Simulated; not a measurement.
# Y_Ga in GaN (P6_3mc), charge +1

Aim: the structure, spin and electronic states of Y_Ga in GaN (P6_3mc) with charge +1. The model is a cell of 72 host atoms with 1 Ga taken out and 1 Y put in.

Program: an electronic-structure code. Level of theory: plane-wave PAW DFT, r2SCAN; relaxation and single points of a defect supercell at fixed charge in a uniform background. Results are calculated unless marked as measured.

**1. Starting point**

The cell holds 72 atoms: 35 Ga, 36 N and 1 Y. Its edges and angles: a = 9.550 Å, b = 9.550 Å, c = 10.368 Å, α = 90.0°, β = 90.0°, γ = 120.0°. It derives from GaN (space group P6_3mc). Nearest the centre at fractional (0.444, 0.556, 0.500): Y34 at 0.00 Å, N11 at 1.95 Å, N43 at 1.95 Å, N35 at 1.95 Å, N40 at 1.95 Å, Ga9 at 3.18 Å, Ga13 at 3.18 Å, Ga41 at 3.18 Å. The cell carries charge +1.

Coordinates:

```xyz
72
Lattice="9.5498 0.0000 0.0000 -4.7749 8.2704 0.0000 0.0000 0.0000 10.3677" Properties=species:S:1:pos:R:3 pbc="T T T"
Ga    1.5916    0.9189    2.5873
Ga    0.0000    1.8379    5.1792
N     1.5916    0.9189    4.5405
N     0.0000    1.8379    1.9486
Ga    1.5916    0.9189    7.7711
Ga    0.0000    1.8379   10.3630
N     1.5916    0.9189    9.7243
N     0.0000    1.8379    7.1324
Ga    0.0000    3.6757    2.5873
Ga   -1.5916    4.5947    5.1792
N     0.0000    3.6757    4.5405
N    -1.5916    4.5947    1.9486
Ga    0.0000    3.6757    7.7711
Ga   -1.5916    4.5947   10.3630
N     0.0000    3.6757    9.7243
N    -1.5916    4.5947    7.1324
Ga   -1.5916    6.4325    2.5873
Ga   -3.1833    7.3515    5.1792
N    -1.5916    6.4325    4.5405
N    -3.1833    7.3515    1.9486
Ga   -1.5916    6.4325    7.7711
Ga   -3.1833    7.3515   10.3630
N    -1.5916    6.4325    9.7243
N    -3.1833    7.3515    7.1324
Ga    4.7749    0.9189    2.5873
Ga    3.1833    1.8379    5.1792
N     4.7749    0.9189    4.5405
N     3.1833    1.8379    1.9486
Ga    4.7749    0.9189    7.7711
Ga    3.1833    1.8379   10.3630
N     4.7749    0.9189    9.7243
N     3.1833    1.8379    7.1324
Ga    3.1833    3.6757    2.5873
Y     1.5916    4.5947    5.1792
N     3.1833    3.6757    4.5405
N     1.5916    4.5947    1.9486
Ga    3.1833    3.6757    7.7711
Ga    1.5916    4.5947   10.3630
N     3.1833    3.6757    9.7243
N     1.5916    4.5947    7.1324
Ga    1.5916    6.4325    2.5873
Ga    0.0000    7.3515    5.1792
N     1.5916    6.4325    4.5405
N     0.0000    7.3515    1.9486
Ga    1.5916    6.4325    7.7711
Ga    0.0000    7.3515   10.3630
N     1.5916    6.4325    9.7243
N     0.0000    7.3515    7.1324
Ga    7.9582    0.9189    2.5873
Ga    6.3665    1.8379    5.1792
N     7.9582    0.9189    4.5405
N     6.3665    1.8379    1.9486
Ga    7.9582    0.9189    7.7711
Ga    6.3665    1.8379   10.3630
N     7.9582    0.9189    9.7243
N     6.3665    1.8379    7.1324
Ga    6.3665    3.6757    2.5873
Ga    4.7749    4.5947    5.1792
N     6.3665    3.6757    4.5405
N     4.7749    4.5947    1.9486
Ga    6.3665    3.6757    7.7711
Ga    4.7749    4.5947   10.3630
N     6.3665    3.6757    9.7243
N     4.7749    4.5947    7.1324
Ga    4.7749    6.4325    2.5873
Ga    3.1833    7.3515    5.1792
N     4.7749    6.4325    4.5405
N     3.1833    7.3515    1.9486
Ga    4.7749    6.4325    7.7711
Ga    3.1833    7.3515   10.3630
N     4.7749    6.4325    9.7243
N     3.1833    7.3515    7.1324
```

Known beforehand: the electronic dielectric constant, (5.83, 5.83, 6.02), and the static one, (10.10, 10.10, 11.19), computed on the host (DFPT, PBEsol, on the r2SCAN cell), and a cell off the functional's own equilibrium shifts the ionic part.

The cell's shortest repeat is 9.5 Å.

The run is spin-polarised, with the moment locked to 1 μB.

**2. Relaxing the atoms, r2SCAN**

Random displacements of about 0.05 Å break the site symmetry at the start, so that the relaxation can reach a distorted minimum if there is one. Forces are taken at one point at (¼, ¼, ¼). The cell holds 1 electron fewer than the neutral one, with a uniform background that keeps it neutral on the whole. The electron count is odd, so at least one spin is unpaired; this run locks the moment at 1 μB.

Input file qp1_M1.relax/input.yaml:

```yaml
crystal:
  lattice:
    - [3.18327254, 0.0, 0.0]
    - [-1.59163627, 2.75679489, 0.0]
    - [0.0, 0.0, 5.18383161]
  atoms:
    - { symbol: Ga, position: [0.66666667, 0.33333333, 0.49910624] }
    - { symbol: Ga, position: [0.33333333, 0.66666667, 0.99910624] }
    - { symbol: "N", position: [0.66666667, 0.33333333, 0.87589376] }
    - { symbol: "N", position: [0.33333333, 0.66666667, 0.37589376] }
  supercell: [3, 3, 2]
  defects: [{ substitution: { at: 33, symbol: "Y" } }]
total_charge: 1
basis:
  ecutwfc: 500
  xc_grid: 2
hamiltonian:
  xc: r2scan
  pseudopotentials: { kind: paw, paw: { folder: soft_1 } }
kpoints:
  mp_grid: { grid: [1, 1, 1], shift: [0.25, 0.25, 0.25] }
magnetization:
  spin_polarized: true
  initial_magnetization: 1
  spin_locking: { lock_magnetization: hard }
scf:
  occupations: { method: fixed }
  max_iter: 100
output:
  forces: true
  charged_corrections: { epsilon: [5.83, 5.83, 6.02], static_epsilon: [10.1, 10.1, 11.19] }
relax:
  f_tol: 0.02
  max_steps: 80
  random_displacement: { amplitude: 0.05, seed: 986 }
checkpoint:
  write: "../qp1_M1.relax.run"
  compress: false
  write_wavefunctions: true
  write_every: 100000
```

On the command line:

```
$ dft run input.yaml --threads 8 --pin off --max-ram 15073MiB --backend cpu --events-out ev --progress --plain --runs-dir out
```

Numbers of over 12 decimals in the logs are rounded to 6 here.

Log:

```text
[... repeated set-up lines and file paths are left out, and long positions are rounded to six places ...]
Warning: This run holds its total moment fixed (magnetization.spin_locking.lock_magnetization: hard) and mixes its density by anderson or broyden (scf.mixing.algorithm, typed or taken by auto). [...]
Engine: dft, aarch64-unknown-linux-gnu
Pseudopotentials: kind: paw
Pseudopotential: Ga, paw, valence charge 13, recommended cutoff 500 eV (meta_gga), soft_1/Ga.paw
Pseudopotential: N, paw, valence charge 5, recommended cutoff 500 eV (meta_gga), soft_1/N.paw
Pseudopotential: Y, paw, valence charge 11, recommended cutoff 500 eV (meta_gga), soft_1/Y.paw
Functional definition: r2SCAN
  parameter k0 = 0.174
  parameter k1 = 0.065
  parameter a1 = 4.9479
  exchange = r2scan_x(k0 = k0, k1 = k1, a1 = a1)
  correlation = r2scan_c
Crystal: 72 atoms, lattice volume = 818.845 Å³
Basis set: ecut = 500 eV, 20899 PW (Γ), exchange–correlation on 144×144×160 points (8 copies of the dense FFT grid, shifted against one another)
Bands: 395, of which v1, the nominal top of the filled ones, is band 323 counted from 1 (322 counted from 0)
Symmetry: 1 space group operations
k-points: 1
Non-local potential: Ga, projectors of the file, l = 0: 2, l = 1: 2, l = 2: 3, l = 3: 1
Non-local potential: N, projectors of the file, l = 0: 2, l = 1: 2, l = 2: 1
Non-local potential: Y, projectors of the file, l = 0: 3, l = 1: 2, l = 2: 2, l = 3: 1
PAW form: soft (Blöchl's): semilocal exchange-correlation on the pseudo side does not see the compensation charge
PAW frozen core: Ga, regenerated for the run's functional (the file was generated under x = pbe(κ = 0.804, μ = 0.219515), c = pbe(β = 0.066725))
PAW frozen core: N, regenerated for the run's functional (the file was generated under x = pbe(κ = 0.804, μ = 0.219515), c = pbe(β = 0.066725))
PAW frozen core: Y, regenerated for the run's functional (the file was generated under x = pbe(κ = 0.804, μ = 0.219515), c = pbe(β = 0.066725))
PAW one-centre angular grid: Ga, 590 points (default); XC on 160 Gauss nodes
PAW one-centre angular grid: N, 302 points (default); XC on 160 Gauss nodes
PAW one-centre angular grid: Y, 590 points (default); XC on 160 Gauss nodes
Initial density: superposition of atomic densities (chi_scale 0.1, normalization cell, long waves kept (reshape's long-wave potential 0.15 eV rms))
Starting moments: Σ|m| = 1 μB on 72 of 72 sites
Initial wavefunctions: pseudopotential atomic-orbital guess
Functional: x = r2scan, c = r2scan; τ floored in thin density (d = 2e-4 eV/Å³)
SCF iter   1: F=—  HF=-150449.553322 eV  |F-HF|=—  |Δ(HF+E_count)|=         —  Δρ=6.05e-2 (↑6.00e-2 ↓6.05e-2)  dr2=1.01e2  dr2_τ=2.69e0  dr2_m=3.96e-2  M=1.000 μB ∫|m|=1.040 μB  β_m=1.20  ethr=3.10e-3  ⟨swp⟩=5.0  Hψ=2083  notcnv=0  defer=134
preconditioner: auto → Resta (q_TF=auto, 2.622 Å⁻¹)  ε∞=4.4  [insulator: Δε(μ)=0.065 eV  Ē_g=17.798 eV  n_scr=236 (ndim 8)  ℏωp=32.9 eV  f_vac=0.000  ε∞_Penn≈4.4]
spin=Collinear: Resta preconditioning applied to the charge; magnetization (m = ρ↑ − ρ↓) channel mixes plain (no charge-response kernel on spin).
SCF iter   2: F=—  HF=-150431.956109 eV  |F-HF|=—  |Δ(HF+E_count)|=    1.76e1  Δρ=3.86e-2 (↑3.86e-2 ↓3.81e-2)  dr2=3.82e1  dr2_τ=1.37e-1  dr2_m=1.96e-3  M=1.000 μB ∫|m|=1.213 μB  β_m=1.20  ethr=3.10e-3  ⟨swp⟩=2.0  Hψ=1509  notcnv=0  defer=135  κ⁻¹=1.0e0(r=1)
SCF iter   3: F=—  HF=-150427.642445 eV  |F-HF|=—  |Δ(HF+E_count)|=    4.31e0  Δρ=1.71e-2 (↑1.66e-2 ↓1.71e-2)  dr2=5.68e0  dr2_τ=3.38e-2  dr2_m=4.40e-3  M=1.000 μB ∫|m|=1.279 μB  β_m=1.20  ethr=3.10e-3  ⟨swp⟩=3.0  Hψ=1745  notcnv=0  defer=138  κ⁻¹=7.8e-2(r=2)
SCF iter   4: F=—  HF=-150427.402382 eV  |F-HF|=—  |Δ(HF+E_count)|=   2.40e-1  Δρ=9.45e-3 (↑9.45e-3 ↓9.42e-3)  dr2=1.72e0  dr2_τ=1.67e-2  dr2_m=2.72e-3  M=1.000 μB ∫|m|=1.255 μB  β_m=1.20  ethr=8.81e-4  ⟨swp⟩=2.0  Hψ=791  notcnv=0  defer=138  κ⁻¹=1.1e-2(r=3)
SCF iter   5: F=—  HF=-150427.312883 eV  |F-HF|=—  |Δ(HF+E_count)|=   8.95e-2  Δρ=2.44e-3 (↑2.44e-3 ↓2.30e-3)  dr2=1.81e-1  dr2_τ=1.36e-3  dr2_m=2.31e-3  M=1.000 μB ∫|m|=1.237 μB  β_m=1.20  ethr=2.67e-4  ⟨swp⟩=2.0  Hψ=1306  notcnv=0  defer=140  κ⁻¹=9.9e-4(r=4)
SCF iter   6: F=—  HF=-150427.349191 eV  |F-HF|=—  |Δ(HF+E_count)|=   3.63e-2  Δρ=1.85e-3 (↑1.70e-3 ↓1.85e-3)  dr2=6.16e-2  dr2_τ=4.43e-4  dr2_m=3.06e-4  M=1.000 μB ∫|m|=1.227 μB  β_m=1.20  ethr=2.80e-5  ⟨swp⟩=2.5  Hψ=1269  notcnv=0  defer=141  κ⁻¹=4.5e-4(r=5)
SCF iter   7: F=—  HF=-150427.373676 eV  |F-HF|=—  |Δ(HF+E_count)|=   2.45e-2  Δρ=9.58e-4 (↑9.58e-4 ↓8.73e-4)  dr2=1.39e-2  dr2_τ=9.02e-5  dr2_m=1.74e-4  M=1.000 μB ∫|m|=1.232 μB  β_m=1.20  ethr=9.55e-6  ⟨swp⟩=2.0  Hψ=1305  notcnv=0  defer=141  κ⁻¹=1.5e-4(r=6)
SCF iter   8: F=—  HF=-150427.378707 eV  |F-HF|=—  |Δ(HF+E_count)|=   5.03e-3  Δρ=4.83e-4 (↑4.40e-4 ↓4.83e-4)  dr2=3.54e-3  dr2_τ=2.23e-5  dr2_m=3.43e-5  M=1.000 μB ∫|m|=1.234 μB  β_m=1.20  ethr=2.15e-6  ⟨swp⟩=2.5  Hψ=1273  notcnv=0  defer=141  κ⁻¹=3.7e-5(r=7)
SCF iter   9: F=—  HF=-150427.379682 eV  |F-HF|=—  |Δ(HF+E_count)|=   9.75e-4  Δρ=1.86e-4 (↑1.86e-4 ↓1.65e-4)  dr2=5.77e-4  dr2_τ=5.02e-6  dr2_m=1.89e-5  M=1.000 μB ∫|m|=1.233 μB  β_m=1.20  ethr=5.49e-7  ⟨swp⟩=2.0  Hψ=896  notcnv=0  defer=138  κ⁻¹=1.0e-5(r=8)
SCF iter  10: F=—  HF=-150427.379789 eV  |F-HF|=—  |Δ(HF+E_count)|=   1.07e-4  Δρ=7.33e-5 (↑6.39e-5 ↓7.33e-5)  dr2=1.18e-4  dr2_τ=1.37e-6  dr2_m=4.13e-6  M=1.000 μB ∫|m|=1.233 μB  β_m=1.20  ethr=8.95e-8  ⟨swp⟩=2.0  Hψ=1302  notcnv=0  defer=141  κ⁻¹=4.4e-6(r=8)
SCF iter  11: F=—  HF=-150427.379870 eV  |F-HF|=—  |Δ(HF+E_count)|=   8.16e-5  Δρ=4.43e-5 (↑4.00e-5 ↓4.43e-5)  dr2=2.63e-5  dr2_τ=3.06e-7  dr2_m=6.78e-7  M=1.000 μB ∫|m|=1.233 μB  β_m=1.20  ethr=1.82e-8  ⟨swp⟩=2.0  Hψ=1302  notcnv=0  defer=141  κ⁻¹=8.2e-6(r=8)
SCF iter  12: F=—  HF=-150427.379906 eV  |F-HF|=—  |Δ(HF+E_count)|=   3.54e-5  Δρ=3.05e-5 (↑3.00e-5 ↓3.05e-5)  dr2=1.41e-5  dr2_τ=1.35e-7  dr2_m=1.72e-7  M=1.000 μB ∫|m|=1.233 μB  β_m=1.20  ethr=1.55e-9  ⟨swp⟩=3.0  Hψ=2084  notcnv=0  κ⁻¹=2.3e-6(r=8)
SCF iter  13: F=—  HF=-150427.379927 eV  |F-HF|=—  |Δ(HF+E_count)|=   2.13e-5  Δρ=1.50e-5 (↑1.39e-5 ↓1.50e-5)  dr2=3.54e-6  dr2_τ=4.90e-8  dr2_m=1.80e-7  M=1.000 μB ∫|m|=1.233 μB  β_m=1.20  ethr=1.55e-9  ⟨swp⟩=3.0  Hψ=2087  notcnv=0  κ⁻¹=1.4e-5(r=8)
SCF iter  14: F=-150427.379930 eV  HF=-150427.379930 eV  |F-HF|=3.29e-7  |Δ(HF+E_count)|=   2.80e-6  Δρ=7.80e-6 (↑6.33e-6 ↓7.80e-6)  dr2=1.26e-6  dr2_τ=1.08e-8  dr2_m=5.43e-8  M=1.000 μB ∫|m|=1.233 μB  ethr=5.49e-10  ⟨swp⟩=3.0  Hψ=1732  notcnv=0
SCF 1 converged in 14 iterations: F = -150427.379930 eV  dr2 = 1.26e-6
[...]
SCF iter   5: F=—  HF=-150431.202757 eV  |F-HF|=—  |Δ(HF+E_count)|=   9.44e-7  Δρ=2.85e-5 (↑2.30e-5 ↓2.85e-5)  dr2=1.00e-5  dr2_τ=1.54e-7  dr2_m=6.10e-7  M=1.000 μB ∫|m|=1.227 μB  β_m=1.20  ethr=4.02e-9  ⟨swp⟩=2.0  Hψ=1303  notcnv=0  defer=130  κ⁻¹=1.0e-2(r=4)
SCF iter   6: F=—  HF=-150431.202759 eV  |F-HF|=—  |Δ(HF+E_count)|=   1.79e-6  Δρ=8.12e-6 (↑6.03e-6 ↓8.12e-6)  dr2=1.47e-6  dr2_τ=1.38e-8  dr2_m=5.37e-8  M=1.000 μB ∫|m|=1.227 μB  β_m=1.20  ethr=1.56e-9  ⟨swp⟩=2.0  Hψ=1305  notcnv=0  defer=130  κ⁻¹=1.1e-3(r=5)
SCF iter   7: F=—  HF=-150431.202759 eV  |F-HF|=—  |Δ(HF+E_count)|=   2.97e-7  Δρ=4.17e-6 (↑4.17e-6 ↓4.08e-6)  dr2=4.19e-7  dr2_τ=2.82e-9  dr2_m=6.88e-9  M=1.000 μB ∫|m|=1.227 μB  β_m=1.20  ethr=2.28e-10  ⟨swp⟩=2.0  Hψ=1304  notcnv=0  defer=130  κ⁻¹=3.5e-4(r=6)
SCF iter   8: F=—  HF=-150431.202759 eV  |F-HF|=—  |Δ(HF+E_count)|=   4.03e-8  Δρ=2.59e-6 (↑2.19e-6 ↓2.59e-6)  dr2=1.33e-7  dr2_τ=1.18e-9  dr2_m=3.72e-9  M=1.000 μB ∫|m|=1.227 μB  β_m=1.20  ethr=6.50e-11  ⟨swp⟩=2.0  Hψ=1300  notcnv=0  defer=130  κ⁻¹=2.3e-4(r=7)
SCF iter   9: F=—  HF=-150431.202759 eV  |F-HF|=—  |Δ(HF+E_count)|=   1.57e-9  Δρ=9.34e-7 (↑6.77e-7 ↓9.34e-7)  dr2=1.57e-8  dr2_τ=2.46e-10  dr2_m=1.19e-9  M=1.000 μB ∫|m|=1.227 μB  β_m=1.20  ethr=1.55e-11  ⟨swp⟩=3.0  Hψ=2088  notcnv=0  κ⁻¹=2.8e-5(r=8)
SCF iter  10: F=-150431.202759 eV  HF=-150431.202759 eV  |F-HF|=5.88e-9  |Δ(HF+E_count)|=   5.47e-9  Δρ=3.82e-7 (↑3.81e-7 ↓3.82e-7)  dr2=3.48e-9  dr2_τ=4.66e-11  dr2_m=5.88e-11  M=1.000 μB ∫|m|=1.227 μB  ethr=2.44e-12  ⟨swp⟩=2.5  Hψ=1727  notcnv=0
SCF 7 converged in 10 iterations: F = -150431.202759 eV  dr2 = 3.48e-9
relax step   7: F+E_penalty+E_count = -150431.20275896 eV  Δ(F+E_penalty+E_count) = -1.651e-4 eV  max|allowed force component| = 1.086e-2 eV/Å  Δτ_max = 0.0028 Å  (10 SCF iters, accepted)
NSCF: frozen V_eff on 1 k-points
the band table was solved once a step of the walk had ended and its energy, with any forces and stress, was formed, with the checks that follow a solve (3010 applications of the Hamiltonian). They found nothing against the state; [...]
iter 1 solved again at ethr=1.00e-12 eV; its pass at ethr=3.10e-3 eV (dr2=3.62e-9 eV) is discarded
SCF iter   1: F=—  HF=-150431.202759 eV  |F-HF|=—  |Δ(HF+E_count)|=         —  Δρ=3.82e-7 (↑3.81e-7 ↓3.82e-7)  dr2=3.49e-9  dr2_τ=4.68e-11  dr2_m=5.86e-11  M=1.000 μB ∫|m|=1.227 μB  β_m=1.20  ethr=1.00e-12  ⟨swp⟩=2.0  Hψ=2840  notcnv=0
SCF iter   2: F=-150431.202759 eV  HF=-150431.202759 eV  |F-HF|=3.61e-9  |Δ(HF+E_count)|=   3.32e-9  Δρ=2.84e-7 (↑2.78e-7 ↓2.84e-7)  dr2=1.80e-9  dr2_τ=1.70e-11  dr2_m=8.95e-12  M=1.000 μB ∫|m|=1.227 μB  ethr=1.00e-12  ⟨swp⟩=2.0  Hψ=1433  notcnv=0
SCF 8 converged in 2 iterations: F = -150431.202759 eV  dr2 = 1.80e-9
NSCF: frozen V_eff on 1 k-points
the band table was solved once a step of the walk had ended and its energy, with any forces and stress, was formed, with the checks that follow a solve (2215 applications of the Hamiltonian). They found nothing against the state; [...]
SCF converged after 2 iterations
Stability not checked: this state was not tested for a lower state beside it, because the mixer in use, unlike msr1, does not test its closes by its own steps (another_mixer; see scf.mixing.algorithm and scf.lower_state_search)
Magnetization: 1.0000 μB (323.0000 up, 322.0000 down)
Absolute magnetization: 1.2286 μB (∫|ρ↑−ρ↓|, with the PAW one-centre terms)
Spin contamination: 0.0026 ħ² per cell (⟨S²⟩ above its minimum at these occupations)
Per-site moments (μB) at R_I (Å): [(0.000197712, 0.799471), (0.0014322, 0.790596), (0.013045, 0.802421), [... 69 left out ...]
Free energy (F): -150431.202759 eV
Harris-Foulkes:  -150431.202759 eV  (|F-HF|=3.61e-9)
Internal energy: -150431.202759 eV  (E = F + TS)
E sigma→0 (E₀):  -150431.202759 eV
Fermi energy:    9.294437 (↑ 9.276551, ↓ 9.294437) eV
--- Per-component energies (eV) ---
  E_band       = -515.834521
  E_kinetic    = 8865.642233
  E_local      = -50390.972978  (includes V_loc(G=0)·N_el)
  E_nonlocal   = -1793.934784
  E_hartree    = 31804.745944
  E_xc         = -4285.892613
  E_vxc        = -5211.628051  (∫ρ·V_xc dr)
  E_paw        = -77910.936558  (= ΣΔE_a)
  E_vpaw       = -15878.712686  (= ΣTr[D̂ρ^β])
  E_aug_tail   = 0.000856  (compensation charges beyond the density's cutoff)
  E_vtau       = 284.279101  (kinetic-family band-sum trace: ∫τ·v_τ [+ j·A + Jᵃ·Aᵃ] dr)
  E_ewald      = -56695.779287
  E_core_change = -24.075572  (= ΣΔE_core)
  E_smearing   = -0.000000  (= −TS)
  E_closure    = -0.000000  (closes the sum)
  E_deformation_potential = 18.374004  (in the stress; not in F)
  Σ components = -150431.202759   (vs F -150431.202759, Δ=0.00e0)
--- Forces (eV/Å), atoms counted from 1 ---
  atom   1  Ga     0.00042534     0.00001830    -0.00241819
  atom   2  Ga     0.00083860    -0.00009070     0.00245874
  [... 6 atoms left out ...]
  atom   9  Ga    -0.00408551     0.00157999    -0.00307224
  [... 1 atom left out ...]
  atom  11  N      0.00221390    -0.00116823     0.00248704
  [... 1 atom left out ...]
  atom  13  Ga     0.00036119    -0.00010494    -0.00202545
  [... 19 atoms left out ...]
  atom  33  Ga     0.00125048    -0.00009798    -0.00758515
  atom  34  Y      0.00078091     0.00001226    -0.01070632
  atom  35  N     -0.00225567    -0.00109015     0.00627655
  [... 4 atoms left out ...]
  atom  40  N      0.00152535    -0.00254649     0.00496072
  atom  41  Ga    -0.00221241     0.00354309    -0.00536524
  [... 1 atom left out ...]
  atom  43  N      0.00071391     0.00084623     0.00130017
  [... 1 atom left out ...]
  atom  45  Ga     0.00056827     0.00067557    -0.00037555
  [... 27 atoms left out ...]
  max |Σ_I F_I| component: 1.04e-2 eV/Å
--- Charged-cell corrections in eV (Makov–Payne, q = +1.000 e, ε = [10.100, 10.100, 11.190]) ---
  F (periodic)     = -150431.202759  (uncorrected; the corrections below are reported, never added to it)
  E_corr1          = +0.209877  (monopole, q²α_M/2ε̄L, of the cell on which ε is isotropic)
  F Makov-Payne    = -150430.992882  (F + E_corr1; no measured alignment; for a localised charge, not one spread in a band: unchecked)
  no potential alignment in this run, which stands beside a crystal: run the host's input off dft write-host-input, and read the two finished runs by dft place-levels (neither reads a slab, a wire or a sheet, whose cell leaves a vacuum)
--- Band table (eV) ---
  k-point 0 ↑: bands = ["-31.9937", "-11.8807", "-11.8471", "-11.7360", [... 387 left out ...] "18.7180", "18.7722", "18.8098", "18.8739"]
  k-point 0 ↓: bands = ["-31.9663", "-11.8201", "-11.8061", "-11.7158", [... 387 left out ...] "18.7400", "18.7954", "18.8318", "18.8925"]
--- Relaxed structure (7 steps of the walk, 7 accepted, 0 SCFs on fresh bases) ---
  F+E_penalty+E_count = -150431.20275896 eV   max|allowed force component| = 1.086e-2 eV/Å
  atoms:
    - { symbol: Ga, position: [0.221595, 0.109942, 0.249338] }
    - { symbol: Ga, position: [0.105687, 0.218792, 0.500672] }
    [... 6 atoms left out ...]
    - { symbol: Ga, position: [0.215074, 0.440203, 0.244978] }
    [... 1 atom left out ...]
    - { symbol: N, position: [0.195024, 0.432599, 0.430297] }
    [... 1 atom left out ...]
    - { symbol: Ga, position: [0.221032, 0.443694, 0.754697] }
    [... 19 atoms left out ...]
    - { symbol: Ga, position: [0.560278, 0.439498, 0.243470] }
    - { symbol: Y, position: [0.446434, 0.552912, 0.491182] }
    - { symbol: N, position: [0.572130, 0.427064, 0.429109] }
    [... 4 atoms left out ...]
    - { symbol: N, position: [0.444721, 0.555142, 0.703125] }
    - { symbol: Ga, position: [0.559283, 0.784644, 0.245180] }
    [... 1 atom left out ...]
    - { symbol: N, position: [0.566966, 0.804458, 0.430527] }
    [... 1 atom left out ...]
    - { symbol: Ga, position: [0.556012, 0.778662, 0.754709] }
    [... 27 atoms left out ...]
```

Elapsed: 5.3 min, on 8 threads of Arm Neoverse V2, shared host; peak memory 5 GiB; 41 min of CPU time.

Step by step:

```
step  energy less that of the first step (eV)  largest force component (eV/Å)
   1                                   0.0000                          6.0155
   2                                  -3.2769                          0.8511
   3                                  -3.8087                          0.2004
   4                                  -3.8092                          0.1565
   5                                  -3.8218                          0.0442
   6                                  -3.8227                          0.0233
   7                                  -3.8228                          0.0109
```

The atoms that moved most (Å, from the sites as typed, ahead of the random displacement, the mean shift of all atoms taken out):

| atom | dx | dy | dz | length |
| --- | --- | --- | --- | --- |
| N35 | 0.241 | -0.141 | -0.092 | 0.294 |
| N11 | -0.203 | -0.096 | -0.080 | 0.238 |
| N43 | -0.018 | 0.223 | -0.077 | 0.237 |
| N40 | 0.005 | -0.001 | 0.157 | 0.157 |
| Ga33 | 0.069 | -0.038 | -0.063 | 0.101 |
| Y34 | 0.032 | -0.019 | -0.087 | 0.095 |
| Ga9 | -0.048 | -0.033 | -0.048 | 0.075 |
| Ga41 | 0.003 | 0.059 | -0.046 | 0.075 |

The largest force component ends at 0.0109 eV/Å, within the tolerance of 0.02 eV/Å. The energy fell by 3.82 eV, counted from the randomly displaced start.

Neighbours of Y34 at the end:

| atom | distance (Å) |
| --- | --- |
| N11 | 2.174 |
| N43 | 2.174 |
| N35 | 2.178 |
| N40 | 2.198 |
| N36 | 3.070 |
| Ga33 | 3.182 |
| Ga9 | 3.190 |
| Ga41 | 3.190 |
| Ga26 | 3.210 |
| Ga58 | 3.211 |
| Ga2 | 3.224 |
| Ga66 | 3.228 |

(Continued in part 2 of 2.)

[Logs are printed without paths, hosts, clocks, repeated set-up lines and the standing remarks that a program may print on its own settings, such as how far it seeks lower states.]

[Hosts, paths, dates, database ids (printed as entryN), source tags and the programs' standing remarks are cut or masked in the printed files.]

[A defect's name tells the site on which it was built; relaxed atoms can leave that site.]

[For some hosts the program warned that the k-mesh of the response run may be too coarse for force constants and the static dielectric constant; such warnings are not shown here.]
